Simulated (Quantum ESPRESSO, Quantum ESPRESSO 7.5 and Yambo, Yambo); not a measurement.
**Excitons of Si3N4 (Fd-3m): kernels and approximations**

Aim: the absorption spectrum of Si3N4 (Fd-3m) with electron-hole interaction, and what each part of the kernel does.

Method: PBE and many-body steps on it, plane waves, in Quantum ESPRESSO 7.5 and Yambo 5.3.0.

## Step 1: The structure

It takes space group Fd-3m (No. 227, cubic). The conventional cell has a = 7.787 Å, b = 7.787 Å, c = 7.787 Å, α = 90.00°, β = 90.00°, γ = 90.00°. Si has 6 N at 1.89 Å nearest. Si has 4 N at 1.79 Å nearest. Nearest to N lie 4 Si at 1.79 to 1.89 Å. Farther neighbours and most contacts between anions are not listed.

The cell and positions are those that the Materials Project relaxed with its own functionals (PBE, PBE+U or r2SCAN), kept fixed. This is not the form that Si3N4 usually takes at ambient conditions.

## Step 2: Empty states on the mesh, 4×4×4 mesh, 206 bands

This step: Quantum ESPRESSO 7.5; DFT, PBE, plane waves, norm-conserving pseudopotentials.

The sums over transitions need many empty states on a uniform mesh; this step solves for them.

pw.in

```
&control
  calculation = 'nscf'
  prefix = 'x'
  outdir = 'o'
  pseudo_dir = 'pseudo'
/
&system
  ibrav = 0
  nat = 14
  ntyp = 2
  ecutwfc = 72.0
  nbnd = 206
  force_symmorphic = .true.
/
&electrons
  conv_thr = 1e-9
  electron_maxstep = 80
  diago_full_acc = .true.
  diago_thr_init = 5e-6
/
ATOMIC_SPECIES
  Si 28.085 Si.upf
  N 14.007 N.upf
CELL_PARAMETERS angstrom
  -0.0000000000 3.8937180000 3.8937180000
  3.8937180000 0.0000000000 3.8937180000
  3.8937180000 3.8937180000 -0.0000000000
ATOMIC_POSITIONS crystal
  Si 0.1250000000 0.1250000000 0.6250000000
  Si 0.1250000000 0.6250000000 0.1250000000
  Si 0.6250000000 0.1250000000 0.1250000000
  Si 0.1250000000 0.1250000000 0.1250000000
  Si 0.7500000000 0.7500000000 0.7500000000
  Si 0.5000000000 0.5000000000 0.5000000000
  N 0.3675630000 0.3675630000 0.3675630000
  N 0.3526890000 0.8824370000 0.8824370000
  N 0.8824370000 0.8824370000 0.3526890000
  N 0.8824370000 0.3526890000 0.8824370000
  N 0.3675630000 0.3675630000 0.8973110000
  N 0.3675630000 0.8973110000 0.3675630000
  N 0.8824370000 0.8824370000 0.8824370000
  N 0.8973110000 0.3675630000 0.3675630000
K_POINTS automatic
  4 4 4 0 0 0
```

Run with:

```console
> OMP_NUM_THREADS=1 mpirun -n 4 pw.x -nk 4 -in pw.in > pw.out
```

Output:

```text
Program PWSCF v.7.5 starts

     This program is part of the open-source Quantum ESPRESSO suite
     for quantum simulation of materials; please cite
         "P. Giannozzi et al., J. Phys.:Condens. Matter 21 395502 (2009);
         "P. Giannozzi et al., J. Phys.:Condens. Matter 29 465901 (2017);
         "P. Giannozzi et al., J. Chem. Phys. 152 154105 (2020);
     in publications or presentations arising from this work. More details at

     Atomic positions and unit cell read from directory:
     o/x.save/

     Message from routine setup:
[...]
30.7604  30.7751  31.1273  31.1273  33.1296  33.1296  34.1308  34.1308
     [... 14 further rows ...]
    70.2988  70.6746  71.3061  71.3061  72.2534  72.2534  72.5592  72.5592
    72.8010  74.1440  74.1788  74.3534  74.3534  74.5568

          k = 0.3536 0.0000 0.0000 (  8220 PWs)   bands (ev):

     [... further k-points ...]

     highest occupied, lowest unoccupied level (ev):    10.9551   14.3533

     XML data file, pseudopotentials, collected wavefunctions

=------------------------------------------------------------------------------=
   JOB DONE.
=------------------------------------------------------------------------------=
```

Wall time 42 s (4 MPI ranks of Arm Neoverse V1, shared host); peak memory 0.88 GiB; 2.8 min of CPU time.

This step gave:

* gap: 3.398 eV
* k of the valence top: 0, 0.25, -0.25
* k of the conduction bottom: 0, 0, 0
* least direct gap: 3.406 eV
* k points computed: 8
* lowest point of the top converged band, above the valence top: 62.2658 eV

On this mesh the gap is 3.398 eV.

The density comes from a self-consistent run that is not shown.

## Step 3: Conversion and set-up

This step: Yambo 5.3.0; conversion and set-up on PBE, plane waves, norm-conserving pseudopotentials.

The states are converted to the many-body program's format and the q mesh is built.

Run with:

```console
> (cd o/x.save; p2y > p2y.log; mv SAVE ../..); yambo > setup.log
```

Output:

```text
 Yambo, version 5.3.0

 [02] CORE Variables Setup
 =========================

  [02.01] Unit cells
  ==================

  Cell kind             :  FCC
  Atoms in the cell     :  Si  N
  number of Si atoms    :   6
  number of N  atoms    :   8

  List of atomic masses
  Mass of Si    :  28.08500
  Mass of N     :  14.00700

  List of atomic coordinates    : [cc]
  Si1       :  5.518545  5.518545  1.839515  order 1
  Si2       :  5.518545  1.839515  5.518545  order 2
  Si3       :  1.839515  5.518545  5.518545  order 3
  Si4       :  1.839515  1.839515  1.839515  order 4
[...]
==========================================

 IBZ Q-points                                      :   8
 BZ  Q-points                                      :   64

 K/Q-points units:
 rlu = crystal or reduced units; cc = cartesian coordinates; iku = interal k-units

 Q [1]          [rlu]:  0.000000  0.000000  0.000000
 Q [2]          [rlu]:  0.22808E-16 -0.49479E-17  0.25000
 Q [3]          [rlu]: -0.45615E-16  0.98957E-17 -0.50000
[...]
Q [7]          [rlu]: -0.20954E-17 -0.50000     -0.50000
 Q [8]          [rlu]:  0.250000 -0.500000 -0.250000

  [03.01] X indexes
  =================

   [03.01.01] Sigma indexes
   ========================

 [06] Game Over & Game summary
```

## Step 4: Screening and self-energy, 4×4×4 mesh, 206 bands, screening to 122.5 eV

Now the one-shot GW correction: screening in the RPA, then the self-energy of the levels asked for.

This step: G0W0 on PBE, plane waves, norm-conserving pseudopotentials.

gw1.in

```
HF_and_locXC
gw0
dyson
ppa
em1d
rim_cut
RandQpts= 1000000
RandGvec= 1 RL
EXXRLvcs= 72 Ry
VXCRLvcs= 288 Ry
Chimod= "HARTREE"
% BndsRnXp
 1 | 206 |
%
NGsBlkXp= 9 Ry
% LongDrXp
 1 | 1 | 1 |
%
% GbndRnge
 1 | 206 |
%
DysSolver= "n"
ExtendOut
PPAPntXp= 27.21138 eV
% QPkrange
 6 | 6 | 31 | 34 |
 1 | 1 | 31 | 34 |
%
```

Run with:

```console
> OMP_NUM_THREADS=2 mpirun -n 2 yambo -F gw1.in -J gw1 -C gw1 > gw1.log
```

Output:

```text
 Yambo, version 5.3.0

 [02] CORE Variables Setup
 =========================

  [... cell, symmetries and grids as in the set-up ...]

  [02.05] Energies & Occupations
  ==============================

  [X] === General ===
  [X] Electronic Temperature                        :  0.000000  0.000000 [eV K]
  [X] Bosonic    Temperature                        :  0.000000  0.000000 [eV K]
  [X] Finite Temperature mode                       : no
  [X] El. density                                   :  0.54207E+24 [cm-3]
[...]
QP @ state[ 1 ] b range                          :   31   34
   QP @ state[ 2 ] K range                          :   6   6
   QP @ state[ 2 ] b range                          :   31   34
   GF energies kind                                 : Perdew, Burke & Ernzerhof(X)+Perdew, Burke & Ernzerhof(C)
   GF WF`s kind                                     : Perdew, Burke & Ernzerhof(X)+Perdew, Burke & Ernzerhof(C)
   Xs energies kind                                 : Perdew, Burke & Ernzerhof(X)+Perdew, Burke & Ernzerhof(C)
   Xs WF`s kind                                     : Perdew, Burke & Ernzerhof(X)+Perdew, Burke & Ernzerhof(C)

 [11] Game Over & Game summary
```

Numbers from this step:

```yaml
g0w0_gap_on_the_points_computed: 4.356 eV
starting_gap_on_the_mesh: 3.398 eV
k_of_the_valence_top: 0, 0.25, -0.25
k_of_the_conduction_bottom: 0, 0, 0
least_direct_g0w0_gap_on_the_computed_points: 4.404 eV
```

The gap on the mesh goes from 3.40 eV to 4.36 eV, a correction of +0.96 eV.

The gap opens by 0.958 eV; the next steps shift the empty bands rigidly by 0.997 eV, the correction at the start's least direct gap.

## Step 5: Excitons

Light makes an electron and a hole together. The Bethe-Salpeter equation adds their screened attraction and their exchange, in a window of bands around the gap.

This step: Bethe-Salpeter equation on PBE with a scissors shift, plane waves, norm-conserving pseudopotentials.

bse3.in

```
optics
bss
bse
em1s
dipoles
rim_cut
RandQpts= 1000000
RandGvec= 1 RL
Chimod= "HARTREE"
BSKmod= "SEX"
BSEmod= "resonant"
BSSmod= "d"
BSENGexx= 30 Ry
BSENGBlk= 6 Ry
% BSEQptR
 1 | 1 |
%
% BSEBands
 25 | 40 |
%
% BEnRange
 0 | 9 | eV
%
% BDmRange
 0.1 | 0.1 | eV
%
BEnSteps= 181
% BLongDir
 1 | 0 | 0 |
%
% BndsRnXs
 1 | 112 |
%
NGsBlkXs= 6 Ry
% LongDrXs
 1 | 1 | 1 |
%
% KfnQP_E
 0.997 | 1.0 | 1.0 |
%
WRbsWF
```

Run with:

```console
> OMP_NUM_THREADS=2 mpirun -n 2 yambo -F bse3.in -J bse3 -C bse3 > bse3.log
```

Output:

```text
 Yambo, version 5.3.0

 [02] CORE Variables Setup
 =========================

  [... cell, symmetries and grids as in the set-up ...]

  [02.05] Energies & Occupations
  ==============================

  [X] === General ===
  [X] Electronic Temperature                        :  0.000000  0.000000 [eV K]
  [X] Bosonic    Temperature                        :  0.000000  0.000000 [eV K]
  [X] Finite Temperature mode                       : no
  [X] El. density                                   :  0.54207E+24 [cm-3]
  [X] Fermi Level                                   :  10.95512 [eV]

  [X] === Gaps and Widths ===
  [X] Conduction Band Min                           :  3.398215 [eV]
  [X] Valence Band Max                              :  0.000000 [eV]
  [X] Filled Bands                                  :   32
  [X] Empty Bands                                   :   33  206
  [X] Direct Gap                                    :  3.406483 [eV]
  [X] Direct Gap localized at k                     :  1
  [X] Indirect Gap                                  :  3.398215 [eV]
  [X] Indirect Gap between kpts                     :   6   1
  [X] Last valence band width                       :  0.702966 [eV]
  [X] 1st conduction band width                     :  3.290624 [eV]

 [03] Transferred momenta grid and indexing
 ==========================================

 [BZ sampling] Q-grid is User defined and/or read from the database

 IBZ Q-points                                      :   8
 BZ  Q-points                                      :   64

 K/Q-points units:
 rlu = crystal or reduced units; cc = cartesian coordinates; iku = interal k-units

 Q [1]          [rlu]:  0.000000  0.000000  0.000000
 Q [2]          [rlu]:  0.22808E-16 -0.49479E-17  0.25000
 Q [3]          [rlu]: -0.45615E-16  0.98957E-17 -0.50000
 Q [4]          [rlu]:  0.10477E-17  0.25000      0.25000
 Q [5]          [rlu]:  0.23174E-16  0.25000      0.50000
 Q [6]          [rlu]:  0.10266E-15  0.25000     -0.25000
 Q [7]          [rlu]: -0.20954E-17 -0.50000     -0.50000
 Q [8]          [rlu]:  0.250000 -0.500000 -0.250000

  [03.01] X + BSE indexes
  =======================

   [03.01.01] Sigma indexes
   ========================

 [04] Coloumb potential Random Integration (RIM)
 ===============================================

  [04.01] RIM initialization
  ==========================

  * Diagonal components only detected *

  8 x (sBL volume)        :  0.038916 [a.u.]
  sBZ random points       :  1000000
  Points outside the sBZ  :   7996195
  RL volume               :  0.311329 [a.u.]
  Integrated volume       :  0.311477 [a.u.]

  [04.02] RIM integrals
  =====================

  Gamma point sphere radius             :  0.061470 [a.u.]
  Points outside the sphere             :   799659
  [Int_sBZ(q=0) 1/q^2]*(Vol_sBZ)^(-1/3) =:  7.764404
                                 should be <:  7.795600

  Summary of Coulomb integrals for non-metallic bands |Q|[au] RIM/Bare

  Q [1] 0.100000E-4 0.995998 * Q [2] 0.184879 1.064860
  Q [4] 0.213480 1.063764 * Q [6] 0.301906 1.026684
  Q [5] 0.354016 1.019317 * Q [3] 0.369758 1.017217
  Q [7] 0.426959 1.013693 * Q [8] 0.477355 1.010740

 [WARNING] [Xs] User bands 1-112 break level degeneracy

 [05] External/Internal QP corrections
 =====================================

 [QP_apply] Action to be applied: USER defined scissor

  [05.01]  QP corrections report
  ==============================

  [K+QP] === General ===
  [K+QP] Electronic Temperature                     :  0.000000  0.000000 [eV K]
  [K+QP] Bosonic    Temperature                     :  0.000000  0.000000 [eV K]
  [K+QP] Finite Temperature mode                    : no
  [K+QP] El. density                                :  0.54207E+24 [cm-3]
  [K+QP] Fermi Level                                :  0.000000 [eV]

  [K+QP] === Gaps and Widths ===
  [K+QP] Conduction Band Min                        :  4.395215 [eV]
  [K+QP] Valence Band Max                           :  0.000000 [eV]
  [K+QP] Filled Bands                               :   32
  [K+QP] Empty Bands                                :   33  206
  [K+QP] Direct Gap                                 :  4.403483 [eV]
  [K+QP] Direct Gap localized at k                  :  1
  [K+QP] Indirect Gap                               :  4.395215 [eV]
  [K+QP] Indirect Gap between kpts                  :   6   1
  [K+QP] Last valence band width                    :  0.702966 [eV]
  [K+QP] 1st conduction band width                  :  3.290624 [eV]

  [coarse-grid] Minimum Bare Gap        [ev]:  3.398215
  [coarse-grid] Minimum Gap Correction  [ev]:  0.997000

  Eqp @ K [1]
  -18.71257 -15.44028 -14.51793 -14.51793 -14.51793 -13.55648 -13.55648 -13.55648
  -10.42078  -9.39526  -8.82248  -8.82248  -8.82248  -7.13887  -7.13887  -4.13563
  -4.135634 -4.135634 -2.285573 -2.285573 -2.285573 -1.848839 -1.848839 -1.848839
  -0.749472 -0.749472 -0.131118 -0.131118 -0.131118 -0.008268 -0.008268 -0.008268
   4.395215  4.395215  4.395215  5.935030  7.012787  7.843245  8.581388  8.581388
    8.84751   8.84751   8.84751  10.63203  10.63203  10.63203  12.33419  12.33419
[...]
Eqp @ K [2]
[...]
Eqp @ K [3]
[...]
Eqp @ K [4]
[...]
Eqp @ K [5]
[...]
[... 2 further k-points ...]
  Eqp @ K [8]
[...]
10.77375  10.77375  10.87987  10.87987  11.79134  11.79134  12.18079  12.18079
   12.87314  12.87314  12.95699  12.95699  13.58320  13.58320  13.71617  13.71617
   14.49953  14.49953  14.76261  14.76261  15.76894  15.76894  16.13196  16.13196

 [06] Dipoles
 ============

  [06.01] Setup: observables and procedures
  =========================================

  [WARNING] [x,Vnl] slows the Dipoles computation. To neglect it rename the ns.kb_pp file

  [WARNING] [r,Vnl^pseudo] included in position and velocity dipoles.

  [WARNING] In case H contains other non local terms, these are neglected

 [07] Static Dielectric Matrix
 =============================

 [WR./bse3//ndb.em1s]------------------------------------------------------------
  Brillouin Zone Q/K grids (IBZ/BZ)                :    8   64    8   64
  RL vectors                                       :   9577 [WF]
  Coulomb cutoff potential                         : none
  Electronic Temperature                           :  0.000000 [K]
  Bosonic    Temperature                           :  0.000000 [K]
  Static diel. fun.  energies                      : Perdew, Burke & Ernzerhof(X)+Perdew, Burke & Ernzerhof(C)
  wavefunctions                                    : Perdew, Burke & Ernzerhof(X)+Perdew, Burke & Ernzerhof(C)
  Global Gauge                                     : length
  X matrix size                                    :  229
  X band range                                     :    1  112
  X e/h energy range                               : -1.000000 -1.000000 [eV]
  X Time ordering                                  : T
  X Hxc Kernel                                     : HARTREE
  X Drude frequency                                :  0.000000  0.000000
  X poles                                          :  100.0000 [o/o]
  RL vectors in the sum                            :   9577
  [r,Vnl] included                                 : yes
  Field direction                                  :  0.577350E-5  0.577350E-5  0.577350E-5
  BZ energy Double Grid                            : no
  BZ energy DbGd points                            : 0
  BZ Q point size factor                           : -1.000000
  X Optical Averaged directions                    : none

 [08] Bethe Salpeter Equation driver
 ===================================

  [08.01] Bethe Salpeter Equation @q1
  ===================================

   [08.01.01] Transition pre-analysis @q1
   ======================================

   [08.01.02] Transition Groups build-up @q1
   =========================================

   [BSK] Transition groups (total):  16
   [BSK] Size (resonant):   4096
   [BSK]         (total):   4096
   [BSK] N. of matrices :  1

   [08.01.03] Loading Dipoles @q1
   ==============================

   [08.01.04] Independent Particles properties @q1
   ===============================================

   ==========================================================

   [BSE] Exchange components :  2277
   [BSE] Correlation components :   229   701

    [08.01.05.01] Screened interaction header I/O
    =============================================

    [08.01.05.02] Main kernel loop
    ==============================

    [08.01.05.03] Wave-Function Phases
    ==================================

    [BSE] WF phases found       :  52.88086 [o/o]

   [08.01.06] BSE solver(s) @q1
   ============================

   [08.01.07] Diago Solver @q1
   ===========================

 [11] Game Over & Game summary
```

Numbers from this step:

```yaml
transitions_in_the_window: 4096
direct_gap_of_the_transition_levels: 4.403 eV
lowest_state: 4.030 eV
first_strong_exciton_over_a_fiftieth_of_the_strongest_listed: 4.031 eV
binding_of_the_lowest_state_below_the_direct_gap: 0.3734 eV
coulomb_term_of_one_mesh_cell: 0.4051 eV
```

The binding is 0.92 times the screened Coulomb term of one mesh cell (0.41 eV), so it is not shown settled.

The lowest state lies at 4.030 eV, 0.373 eV under the direct gap.

Lines within 3 meV are set at the lowest of them, and the highest group, which the list may cut short, is left out. Exciton lines, with heights relative to the strongest:

| position (eV) | lines merged | strength, relative |
| --- | --- | --- |
| 4.030 | 6 | 100 |
| 4.040 | 2 | 0.0 |
| 4.048 | 1 | 0.0 |
| 4.151 | 1 | 0.0 |
| 4.154 | 5 | 0.0 |
| 4.160 | 3 | 0.0 |
| 4.766 | 3 | 0.0 |

The ε₂ has structure finer than the step of the table below, so its rows give means over 0.2 eV, whole bins alone (the curve runs from 0 to 9 eV). Peaks (eV: height): BSE 7.65: 8.16, 8.30: 8.84; no electron-hole interaction 8.05: 6.39, 8.80: 6.59.

Field along x; broadening 0.1 eV; transition window only. Limits: finite bands, cutoff and mesh; exciton not shown settled in the k mesh. Table of ε₂ by photon energy; means over each step:

| photon energy (eV) | BSE | no electron-hole interaction |
| --- | --- | --- |
| 0.2 | 0.00894 | 0.00731 |
| 0.4 | 0.00943 | 0.00767 |
| 0.6 | 0.00996 | 0.00806 |
| 0.8 | 0.0105 | 0.00848 |
| 1.0 | 0.0112 | 0.00893 |
| 1.2 | 0.0119 | 0.00942 |
| 1.4 | 0.0126 | 0.00996 |
| 1.6 | 0.0135 | 0.0105 |
| 1.8 | 0.0144 | 0.0112 |
| 2.0 | 0.0155 | 0.0119 |
| 2.2 | 0.0167 | 0.0127 |
| 2.4 | 0.0180 | 0.0135 |
| 2.6 | 0.0195 | 0.0145 |
| 2.8 | 0.0212 | 0.0156 |
| 3.0 | 0.0233 | 0.0168 |
| 3.2 | 0.0256 | 0.0182 |
| 3.4 | 0.0285 | 0.0197 |
| 3.6 | 0.0320 | 0.0216 |
| 3.8 | 0.0370 | 0.0238 |
| 4.0 | 0.0461 | 0.0265 |
| 4.2 | 0.0503 | 0.0303 |
| 4.4 | 0.0593 | 0.0364 |
| 4.6 | 0.0785 | 0.0395 |
| 4.8 | 0.134 | 0.0463 |
| 5.0 | 0.202 | 0.0597 |
| 5.2 | 0.495 | 0.0945 |
| 5.4 | 0.836 | 0.148 |
| 5.6 | 0.665 | 0.349 |
| 5.8 | 0.394 | 0.626 |
| 6.0 | 0.904 | 0.374 |
| 6.2 | 0.999 | 0.275 |
| 6.4 | 0.704 | 0.657 |
| 6.6 | 1.59 | 0.577 |
| 6.8 | 1.51 | 0.426 |
| 7.0 | 2.79 | 0.867 |
| 7.2 | 3.98 | 1.03 |
| 7.4 | 3.76 | 1.46 |
| 7.6 | 7.04 | 2.56 |
| 7.8 | 4.30 | 2.46 |
| 8.0 | 2.97 | 5.17 |
| 8.2 | 6.83 | 3.48 |
| 8.4 | 6.79 | 2.30 |
| 8.6 | 4.49 | 4.10 |
| 8.8 | 4.65 | 6.21 |

(Part 1 of 3 ends here.)

[Paths, hosts, dates, memory and timing lines, banners, echoed tables and standing remarks are left out of the program output.]

[Logs are printed without paths, hosts, clocks, repeated set-up lines and the standing remarks that a program may print on its own settings, such as how far it seeks lower states.]

[Runs of the session that timed out or met a known fault of the program may be left out.]

[Hosts, paths, dates, database ids (printed as entryN), source tags and the programs' standing remarks are cut or masked in the printed files.]
